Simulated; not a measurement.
## Optical response of a layer of MnI2 (model structure)

A sheet has no bulk dielectric constant, so the results for MnI2 (model structure) are given per area. The cell was made here by substitution or stacking, whether or not such a phase is known.

Calculated with an electronic-structure code; DFT, PBE+U, plane-wave PAW, default files, scalar-relativistic, independent-particle optical response without local fields.

### Step 1. The starting structure

The cell holds 3 atoms: 2 I and 1 Mn. Cell: a = 4.224 Å, b = 4.224 Å, c = 30.361 Å, α = 90.0°, β = 90.0°, γ = 60.0°. All Br replaced by I in a single layer of MnBr2. Vacuum lies along c. The height across the vacuum is the one that the program set for its solve, not the one typed.

### Step 2. Relaxation

Spectra hang on bond lengths, so the cell is first brought to its minimum.

This step: DFT, PBE+U, plane-wave PAW, default files, scalar-relativistic, relaxation.

Input file input.yaml:

```yaml
crystal:
  lattice:
    - [4.22412558, 0.0, 0.0]
    - [2.11206278, 3.65820006, 0.0]
    - [0.0, 0.0, 19.00877751]
  atoms:
    - { symbol: I, position: [0.66666667, 0.66666667, 0.41371666] }
    - { symbol: I, position: [0.33333333, 0.33333333, 0.58628334] }
    - { symbol: Mn, position: [0.0, 0.0, 0.5], spin: 4.0 }
  periodic: [true, true, false]
magnetization:
  spin_polarized: true
kpoints:
  mp_grid: { grid: [7, 7, 1] }
scf:
  occupations: { method: fermi_dirac, width: 0.05 }
hamiltonian:
  xc: pbe
  pseudopotentials: { kind: paw }
  hubbard: [{ species: Mn, l: d, u_eff: 3.9 }]
output:
  forces: true
  stress: true
relax:
  f_tol: 0.02
  max_steps: 50
  cell: {}
```

Launch:

```bash
dft run input.yaml --threads 4 --pin off --max-ram 8192MiB --backend cpu --events-out ev --progress --plain --runs-dir out
```

Numbers of over 12 decimals in the logs are rounded to 6 here.

Output:

```text
Warning: crystal.periodic: the lattice vector that does not repeat stood 0.000° off the slab's normal, 19.009 Å along it as the deck builds it. The run solves the slab on a vector along the normal, 30.361 Å long, with every atom where it was (on the deck's vector they left 15.73 Å outside them, and the widest stretch free of ions among them is 1.64 Å). A fractional position that the run reports is one of the run's ce [...]
crystal.periodic: the lattice vector that does not repeat stood 0.000° off the slab's normal, 19.009 Å along it as the deck builds it. The run solves the slab on a vector along the normal, 30.361 Å long, with every atom where it was (on the deck's vector they left 15.73 Å outside them, and the widest stretch free of ions among them is 1.64 Å). A fractional position that the run reports is one of the run's cell, which [...]
I: projections on atomic orbitals take those of the free atom [Kr] 4d10 5s2 5p5, of charge +0.00 (hamiltonian.pseudopotentials.projection_atoms); the dataset's partial waves leave at most 9.4e-6 of an orbital's norm unspanned inside its sphere
Mn: projections on atomic orbitals take those of the free atom [Ne] 3s2 3p6 3d5 4s2, of charge +0.00 (hamiltonian.pseudopotentials.projection_atoms); the dataset's partial waves leave at most 9.0e-7 of an orbital's norm unspanned inside its sphere
Engine: dft, x86_64-unknown-linux-gnu
Pseudopotentials: kind: paw
Pseudopotential: I, paw, valence charge 17, recommended cutoff 420 eV (normal), I.paw
Pseudopotential: Mn, paw, valence charge 15, recommended cutoff 420 eV (normal), Mn.paw
Functional definition: PBE
  parameter kappa = 0.804
  parameter beta = 0.066725
  exchange = pbe_x(kappa = kappa, mu = beta*pi^2/3)
  correlation = pbe_c(beta = beta)
Crystal: 3 atoms, lattice volume = 469.153 Å³
Basis set: ecut = 420 eV, 9095 PW (Γ), exchange–correlation on 60×60×432 points (8 copies of the dense FFT grid, shifted against one another)
Bands: 32, of which v1, the nominal top of the filled ones, is band 25 counted from 1 (24 counted from 0)
Symmetry: 12 space group operations
Space group: P-3m1 (ITA 164), of the structure as read, at distance tolerance 7.8e-5 Å
Magnetic group: BNS 164.85 (UNI 1315), of the structure as read, at distance tolerance 7.8e-5 Å
k-points: 8 of 49
Non-local potential: I, projectors of the file, l = 0: 2, l = 1: 2, l = 2: 2, l = 3: 2
Non-local potential: Mn, projectors of the file, l = 0: 3, l = 1: 2, l = 2: 3, l = 3: 1
PAW form: soft (Blöchl's): semilocal exchange-correlation on the pseudo side does not see the compensation charge
PAW one-centre angular grid: I, 590 points (default); XC on 64 Gauss nodes
PAW one-centre angular grid: Mn, 590 points (default); XC on 64 Gauss nodes
Initial density: superposition of atomic densities (neutral atoms: chi_scale 0, normalization atom)
Starting moments: Σ|m| = 4 μB on 1 of 3 sites
Initial wavefunctions: pseudopotential atomic-orbital guess
Functional: x = pbe(κ = 0.804, μ = 0.219515), c = pbe(β = 0.066725)
iter 1 solved again at ethr=6.72e-4 eV; its pass at ethr=3.10e-3 eV (dr2=3.29e-1 eV) is discarded
SCF iter   1: F=—  HF=-18925.037714 eV  |F-HF|=—  |Δ(HF+E_count)|=         —  Δρ=1.97e-2 (↑1.97e-2 ↓1.33e-2)  dr2=3.25e-1  dr2_m=1.11e0  M=5.000 μB ∫|m|=5.000 μB  β_m=1.00  ethr=6.72e-4  ⟨swp⟩=2.1  Hψ=4487  notcnv=0
preconditioner: auto → Resta (q_TF=auto, 1.872 Å⁻¹)  ε∞=1.7  [insulator: Δε(μ)=2.164 eV  Ē_g=9.214 eV  σ=0.050 eV  W_gap=1.00  n_scr=60 (ndim 8)  ℏωp=7.9 eV  f_vac=0.762  D(μ)=0.00/eV (n_scr^D=0)  ε∞_Penn≈1.7  vacuum switching on, ρ_ref=6.2e-3 e/Å³]
spin=Collinear: Resta preconditioning applied to the charge; magnetization (m = ρ↑ − ρ↓) channel mixes plain (no charge-response kernel on spin).
SCF iter   2: F=—  HF=-18925.085250 eV  |F-HF|=—  |Δ(HF+E_count)|=   4.75e-2  Δρ=3.04e-3 (↑3.04e-3 ↓2.77e-3)  dr2=1.28e-1  dr2_m=2.11e-3  M=5.000 μB ∫|m|=5.001 μB  β_m=1.00  ethr=6.64e-4  ⟨swp⟩=3.2  Hψ=1016  notcnv=0  defer=1
SCF iter   3: F=—  HF=-18925.219090 eV  |F-HF|=—  |Δ(HF+E_count)|=   1.34e-1  Δρ=1.02e-3 (↑9.22e-4 ↓1.02e-3)  dr2=1.13e-2  dr2_m=7.91e-5  M=5.000 μB ∫|m|=5.003 μB  β_m=1.00  ethr=2.62e-4  ⟨swp⟩=3.4  Hψ=1156  notcnv=0  defer=5
SCF iter   4: F=—  HF=-18925.292595 eV  |F-HF|=—  |Δ(HF+E_count)|=   7.35e-2  Δρ=5.50e-4 (↑5.50e-4 ↓4.76e-4)  dr2=2.43e-3  dr2_m=1.74e-4  M=5.000 μB ∫|m|=5.004 μB  β_m=1.00  ethr=2.31e-5  ⟨swp⟩=2.4  Hψ=953  notcnv=0  defer=8
SCF iter   5: F=—  HF=-18925.327163 eV  |F-HF|=—  |Δ(HF+E_count)|=   3.46e-2  Δρ=2.18e-4 (↑1.92e-4 ↓2.18e-4)  dr2=2.64e-4  dr2_m=8.27e-5  M=5.000 μB ∫|m|=5.004 μB  β_m=1.00  ethr=4.96e-6  ⟨swp⟩=2.3  Hψ=964  notcnv=0  defer=9
SCF iter   6: F=—  HF=-18925.344758 eV  |F-HF|=—  |Δ(HF+E_count)|=   1.76e-2  Δρ=1.45e-4 (↑1.45e-4 ↓1.04e-4)  dr2=5.70e-5  dr2_m=5.68e-5  M=5.000 μB ∫|m|=5.004 μB  β_m=1.00  ethr=5.40e-7  ⟨swp⟩=3.0  Hψ=1058  notcnv=0  defer=9
SCF iter   7: F=—  HF=-18925.353837 eV  |F-HF|=—  |Δ(HF+E_count)|=   9.08e-3  Δρ=7.99e-5 (↑7.99e-5 ↓5.84e-5)  dr2=7.21e-6  dr2_m=1.78e-5  M=5.000 μB ∫|m|=5.004 μB  β_m=0.30  ethr=1.16e-7  ⟨swp⟩=3.0  Hψ=1096  notcnv=0  defer=9
Mixer restart at iter 7: flushing history
spin-set hold released at iteration 7 (site moments contracting): the magnetisation degrees of freedom join the quasi-Newton model from the next iteration; the mixer history was flushed
SCF iter   8: F=—  HF=-18925.358808 eV  |F-HF|=—  |Δ(HF+E_count)|=   4.97e-3  Δρ=1.06e-4 (↑1.06e-4 ↓8.61e-5)  dr2=7.57e-6  dr2_m=3.75e-5  M=5.000 μB ∫|m|=5.004 μB  β_m=0.65  ethr=1.47e-8  ⟨swp⟩=3.0  Hψ=1049  notcnv=0  defer=9
SCF iter   9: F=—  HF=-18925.363857 eV  |F-HF|=—  |Δ(HF+E_count)|=   5.05e-3  Δρ=6.05e-5 (↑6.05e-5 ↓5.99e-5)  dr2=3.62e-6  dr2_m=1.52e-5  M=5.000 μB ∫|m|=5.004 μB  β_m=0.79  ethr=1.47e-8  ⟨swp⟩=4.0  Hψ=1459  notcnv=0  defer=11
SCF iter  10: F=—  HF=-18925.363865 eV  |F-HF|=—  |Δ(HF+E_count)|=   7.22e-6  Δρ=2.06e-5 (↑1.09e-5 ↓2.06e-5)  dr2=9.17e-6  dr2_m=5.76e-7  M=5.000 μB ∫|m|=5.004 μB  β_m=0.72  ethr=7.38e-9  ⟨swp⟩=3.2  Hψ=966  notcnv=0  defer=11
SCF iter  11: F=—  HF=-18925.363863 eV  |F-HF|=—  |Δ(HF+E_count)|=   1.54e-6  Δρ=1.21e-5 (↑1.21e-5 ↓3.05e-6)  dr2=1.43e-6  dr2_m=1.51e-7  M=5.000 μB ∫|m|=5.004 μB  β_m=0.61  ethr=7.38e-9  ⟨swp⟩=3.0  Hψ=1003  notcnv=0  defer=12
SCF iter  12: F=-18925.363863 eV  HF=-18925.363863 eV  |F-HF|=8.36e-8  |Δ(HF+E_count)|=   2.96e-7  Δρ=1.95e-6 (↑1.77e-6 ↓1.95e-6)  dr2=9.78e-8  dr2_m=1.53e-9  M=5.000 μB ∫|m|=5.004 μB  ethr=2.04e-10  ⟨swp⟩=4.9  Hψ=2384  notcnv=0
SCF 1 converged in 12 iterations: F = -18925.363863 eV  dr2 = 9.78e-8
[...]
--- Relaxed structure (3 steps of the walk, 3 accepted, 1 SCFs on fresh bases) ---
  F+E_penalty+E_count = -18925.36879725 eV   max|allowed force component| = 1.917e-3 eV/Å   (the final SCF, on the basis selected at the relaxed cell)
  cell:  # Å, volume = 468.2989 Å³
    - [4.220281, 5.768247404019718e-9, 0]
    - [2.110140, 3.654870, 0]
    - [0, 0, 30.360563]
  atoms:
    - { symbol: I, position: [0.666667, 0.666667, 0.257912] }
    - { symbol: I, position: [0.333333, 0.333333, 0.368189] }
    - { symbol: Mn, position: [0, 0, 0.313050] }
--- Search for a lower minimum behind the relaxation: the rows below count on from the relaxation's ---
iter 1 solved again at ethr=7.13e-4 eV; its pass at ethr=3.10e-3 eV (dr2=3.49e-1 eV) is discarded
SCF iter   1: F=—  HF=-18924.726564 eV  |F-HF|=—  |Δ(HF+E_count)|=         —  Δρ=1.81e-2 (↑1.81e-2 ↓1.25e-2)  dr2=3.47e-1  dr2_m=9.20e-1  M=5.000 μB ∫|m|=5.000 μB  β_m=1.00  ethr=7.13e-4  ⟨swp⟩=2.0  Hψ=4520  notcnv=0
preconditioner: auto → Resta (q_TF=auto, 1.873 Å⁻¹)  ε∞=1.7  [insulator: Δε(μ)=2.140 eV  Ē_g=9.140 eV  σ=0.050 eV  W_gap=1.00  n_scr=60 (ndim 8)  ℏωp=7.9 eV  f_vac=0.760  D(μ)=0.00/eV (n_scr^D=0)  ε∞_Penn≈1.7  vacuum switching on, ρ_ref=6.1e-3 e/Å³]
spin=Collinear: Resta preconditioning applied to the charge; magnetization (m = ρ↑ − ρ↓) channel mixes plain (no charge-response kernel on spin).
SCF iter   2: F=—  HF=-18924.769398 eV  |F-HF|=—  |Δ(HF+E_count)|=   4.28e-2  Δρ=2.99e-3 (↑2.51e-3 ↓2.99e-3)  dr2=1.30e-1  dr2_m=1.96e-3  M=5.000 μB ∫|m|=5.002 μB  β_m=1.00  ethr=7.08e-4  ⟨swp⟩=3.2  Hψ=1147  notcnv=0  defer=1
SCF iter   3: F=—  HF=-18925.074531 eV  |F-HF|=—  |Δ(HF+E_count)|=   3.05e-1  Δρ=1.37e-3 (↑1.37e-3 ↓1.31e-3)  dr2=2.20e-2  dr2_m=1.14e-4  M=5.000 μB ∫|m|=5.003 μB  β_m=1.00  ethr=2.65e-4  ⟨swp⟩=3.3  Hψ=875  notcnv=0  defer=2
SCF iter   4: F=—  HF=-18925.224442 eV  |F-HF|=—  |Δ(HF+E_count)|=   1.50e-1  Δρ=5.32e-4 (↑5.32e-4 ↓4.99e-4)  dr2=3.12e-3  dr2_m=3.00e-5  M=5.000 μB ∫|m|=5.004 μB  β_m=1.00  ethr=4.50e-5  ⟨swp⟩=2.7  Hψ=1125  notcnv=0  defer=10
SCF iter   5: F=—  HF=-18925.297065 eV  |F-HF|=—  |Δ(HF+E_count)|=   7.26e-2  Δρ=2.14e-4 (↑2.14e-4 ↓1.81e-4)  dr2=2.73e-4  dr2_m=5.82e-5  M=5.000 μB ∫|m|=5.004 μB  β_m=1.00  ethr=6.36e-6  ⟨swp⟩=2.2  Hψ=964  notcnv=0  defer=10
SCF iter   6: F=—  HF=-18925.332309 eV  |F-HF|=—  |Δ(HF+E_count)|=   3.52e-2  Δρ=8.27e-5 (↑7.63e-5 ↓8.27e-5)  dr2=2.03e-5  dr2_m=1.67e-5  M=5.000 μB ∫|m|=5.004 μB  β_m=1.00  ethr=5.57e-7  ⟨swp⟩=3.0  Hψ=1024  notcnv=0  defer=10
SCF iter   7: F=—  HF=-18925.350351 eV  |F-HF|=—  |Δ(HF+E_count)|=   1.80e-2  Δρ=6.58e-5 (↑6.58e-5 ↓4.68e-5)  dr2=7.96e-6  dr2_m=1.09e-5  M=5.000 μB ∫|m|=5.004 μB  β_m=0.30  ethr=4.15e-8  ⟨swp⟩=3.0  Hψ=1083  notcnv=0  defer=10
Mixer restart at iter 7: flushing history
spin-set hold released at iteration 7 (site moments contracting): the magnetisation degrees of freedom join the quasi-Newton model from the next iteration; the mixer history was flushed
SCF iter   8: F=—  HF=-18925.359669 eV  |F-HF|=—  |Δ(HF+E_count)|=   9.32e-3  Δρ=8.19e-5 (↑8.19e-5 ↓5.98e-5)  dr2=7.60e-6  dr2_m=1.98e-5  M=5.000 μB ∫|m|=5.004 μB  β_m=0.65  ethr=1.62e-8  ⟨swp⟩=2.9  Hψ=1042  notcnv=0  defer=10
SCF iter   9: F=—  HF=-18925.368794 eV  |F-HF|=—  |Δ(HF+E_count)|=   9.13e-3  Δρ=4.39e-5 (↑3.60e-5 ↓4.39e-5)  dr2=1.85e-6  dr2_m=6.57e-6  M=5.000 μB ∫|m|=5.005 μB  β_m=0.80  ethr=1.55e-8  ⟨swp⟩=3.8  Hψ=1383  notcnv=0  defer=11
SCF iter  10: F=—  HF=-18925.368797 eV  |F-HF|=—  |Δ(HF+E_count)|=   3.12e-6  Δρ=1.95e-5 (↑1.95e-5 ↓9.35e-6)  dr2=1.23e-6  dr2_m=7.69e-7  M=5.000 μB ∫|m|=5.005 μB  β_m=0.90  ethr=3.77e-9  ⟨swp⟩=3.0  Hψ=987  notcnv=0  defer=13
SCF iter  11: F=—  HF=-18925.368798 eV  |F-HF|=—  |Δ(HF+E_count)|=   3.27e-7  Δρ=1.01e-5 (↑1.01e-5 ↓6.40e-6)  dr2=1.54e-6  dr2_m=2.64e-8  M=5.000 μB ∫|m|=5.005 μB  β_m=0.69  ethr=2.52e-9  ⟨swp⟩=3.1  Hψ=1003  notcnv=0  defer=13
iter 12 met the thresholds in force, and the SCF goes on: an eigenvalue changes by 0.17 meV, over its tolerance of 0.06 meV (output.eigenvalues, Limitations)
SCF iter  12: F=-18925.368797 eV  HF=-18925.368797 eV  |F-HF|=2.04e-9  |Δ(HF+E_count)|=   5.02e-7  Δρ=4.21e-7 (↑4.21e-7 ↓3.48e-7)  dr2=3.42e-9  dr2_m=2.96e-10  M=5.000 μB ∫|m|=5.005 μB  β_m=0.78  ethr=2.04e-10  ⟨swp⟩=2.9  Hψ=1874  notcnv=0
iter 13 met the thresholds in force, and the SCF goes on: an eigenvalue changes by 0.18 meV, over its tolerance of 0.06 meV (output.eigenvalues, Limitations)
SCF iter  13: F=-18925.368797 eV  HF=-18925.368797 eV  |F-HF|=1.28e-9  |Δ(HF+E_count)|=  6.69e-10  Δρ=3.03e-7 (↑3.03e-7 ↓2.50e-7)  dr2=1.52e-9  dr2_m=7.64e-11  M=5.000 μB ∫|m|=5.005 μB  β_m=1.00  ethr=6.98e-12  ⟨swp⟩=1.6  Hψ=1720  notcnv=0
Mixer restart at iter 13: flushing history
SCF iter  14: F=-18925.368797 eV  HF=-18925.368797 eV  |F-HF|=1.20e-8  |Δ(HF+E_count)|=   2.78e-9  Δρ=7.93e-7 (↑7.93e-7 ↓4.82e-7)  dr2=1.21e-8  dr2_m=1.55e-10  M=5.000 μB ∫|m|=5.005 μB  ethr=3.10e-12  ⟨swp⟩=2.0  Hψ=1696  notcnv=0
SCF 1 converged in 14 iterations: F = -18925.368797 eV  dr2 = 1.21e-8
a single-point calculation of the run's input, under the relaxation's own `scf.mixing.negative_modes` where the relaxation goes by `scf.lower_state_search: light` itself or types `scf.max_iter`, was made at the relaxed geometry, from the atoms, in 14 SCF iterations in all. It converged +0.0 meV from the relaxation's final energy, with moments (0.04, 0.04, 4.66 Bohr magnetons, atom by atom), which does not count as lower, and the relaxation's result stands. No further magnetic order was relaxed to its end, and one can end lower (see `relax.adjacent_minimum`).
SCF converged after 6 iterations
Magnetization: 5.0000 μB (27.0000 up, 22.0000 down)
Absolute magnetization: 5.0039 μB (∫|ρ↑−ρ↓|, with the PAW one-centre terms)
Spin contamination: 0.0135 ħ² per cell (⟨S²⟩ above its minimum at these occupations)
Per-site moments (μB) at R_I (Å): [(0.040347, 1.219445), (0.040347, 1.219445), (4.660781, 1.219445)]
Free energy (F): -18925.368797 eV
Harris-Foulkes:  -18925.368797 eV  (|F-HF|=5.82e-11)
Internal energy: -18925.368797 eV  (E = F + TS)
E sigma→0 (E₀):  -18925.368797 eV
Fermi energy:    -4.623410 eV
--- Per-component energies (eV) ---
  E_band       = -1713.815281
  E_kinetic    = 672.351784
  E_local      = -89263.191888  (includes V_loc(G=0)·N_el)
  E_nonlocal   = 72.374442
  E_hartree    = 44176.843525
  E_xc         = -364.922113
  E_vxc        = -396.065926  (∫ρ·V_xc dr)
  E_hubbard    = 0.460685  (on-site DFT+U / exact-exchange correction)
  E_vhub       = -9.302173  (the Hubbard potential's part of the band-sum identity)
  E_paw        = -10940.475800  (= ΣΔE_a)
  E_vpaw       = -1143.668610  (= ΣTr[D̂ρ^β])
  E_aug_tail   = -0.000057  (compensation charges beyond the density's cutoff)
  E_ewald      = 36721.190624
  E_smearing   = -0.000000  (= −TS)
  E_closure    = 0.000000  (closes the sum)
  Σ components = -18925.368797   (vs F -18925.368797, Δ=0.00e0)
--- Forces (eV/Å), atoms counted from 1 ---
  atom   1  I      0.00000000     0.00000000     0.00191743
  atom   2  I     -0.00000000    -0.00000000    -0.00191743
  atom   3  Mn     0.00000000     0.00000000     0.00000000
  max |Σ_I F_I| component: 4.63e-18 eV/Å
--- 2D stress c σ (N/m, compression-positive) ---
        0.012263       0.000000      -0.000000
        0.000000       0.012263       0.000000
       -0.000000       0.000000       0.000000
  P = ½ c Tr σ = 0.0123 N/m
--- Relaxed structure (3 steps of the walk, 3 accepted, 1 SCFs on fresh bases) ---
  F+E_penalty+E_count = -18925.36879725 eV   max|allowed force component| = 1.917e-3 eV/Å   (the final SCF, on the basis selected at the relaxed cell)
  cell:  # Å, volume = 468.2989 Å³
    - [4.220281, 5.768247404019718e-9, 0]
    - [2.110140, 3.654870, 0]
    - [0, 0, 30.360563]
  atoms:
    - { symbol: I, position: [0.666667, 0.666667, 0.257912] }
    - { symbol: I, position: [0.333333, 0.333333, 0.368189] }
    - { symbol: Mn, position: [0, 0, 0.313050] }
```

It took 27 s on 4 threads of Intel Xeon Platinum 8259CL at 2.50GHz (Skylake/Cascade Lake), shared host; peak memory 1.1 GiB; 98 s of CPU time.

With the open boundary the program solves in a cell lengthened to 30.4 Å along the normal; volumes below are of that cell.

The steps of the relaxation:

```
step  energy less that of the first step (eV)  largest force component (eV/Å)  volume (Å³)
   1                                   0.0000                          0.1555       469.15
   2                                  -0.0021                          0.1149       467.08
   3                                  -0.0050                          0.0017       468.30
  4*                                  -0.0049                          0.0019       468.30
  4*                                  -0.0049                          0.0019       468.30
```

Relaxation steps marked * repeat the geometry before them on a plane-wave basis chosen anew for their cell, so energy and pressure can jump there.

The run keeps the 12 symmetry operations that it works with, so distortions that break them were not tested.

```
cell as run  before  after  change
      a (Å)   4.224  4.220  -0.1 %
      b (Å)   4.224  4.220  -0.1 %
```

The atoms that moved most (Å, along periodic axes as changes of fractional coordinates times the final cell, across vacuum about the mean position):

```
atom     dx     dy      dz  length
  I1  0.000  0.000  -0.034   0.034
  I2  0.000  0.000   0.034   0.034
```

The relaxed structure:

```cif
data_structure
_symmetry_space_group_name_H-M 'P 1'
_symmetry_Int_Tables_number 1
_cell_length_a 4.2203
_cell_length_b 4.2203
_cell_length_c 30.3606
_cell_angle_alpha 90.000
_cell_angle_beta 90.000
_cell_angle_gamma 60.000
_cell_volume 468.30
loop_
_atom_site_label
_atom_site_type_symbol
_atom_site_fract_x
_atom_site_fract_y
_atom_site_fract_z
_atom_site_occupancy
I1 I 0.66667 0.66667 0.25791 1
I2 I 0.33333 0.33333 0.36819 1
Mn3 Mn 0.00000 0.00000 0.31305 1
```

The relaxation ends with a largest force component of 0.0019 eV/Å.

(Part 1 of 2 ends here.)

[Logs are printed without paths, hosts, clocks, repeated set-up lines and the standing remarks that a program may print on its own settings, such as how far it seeks lower states.]

[Hosts, paths, dates, database ids (printed as entryN), source tags and the programs' standing remarks are cut or masked in the printed files.]
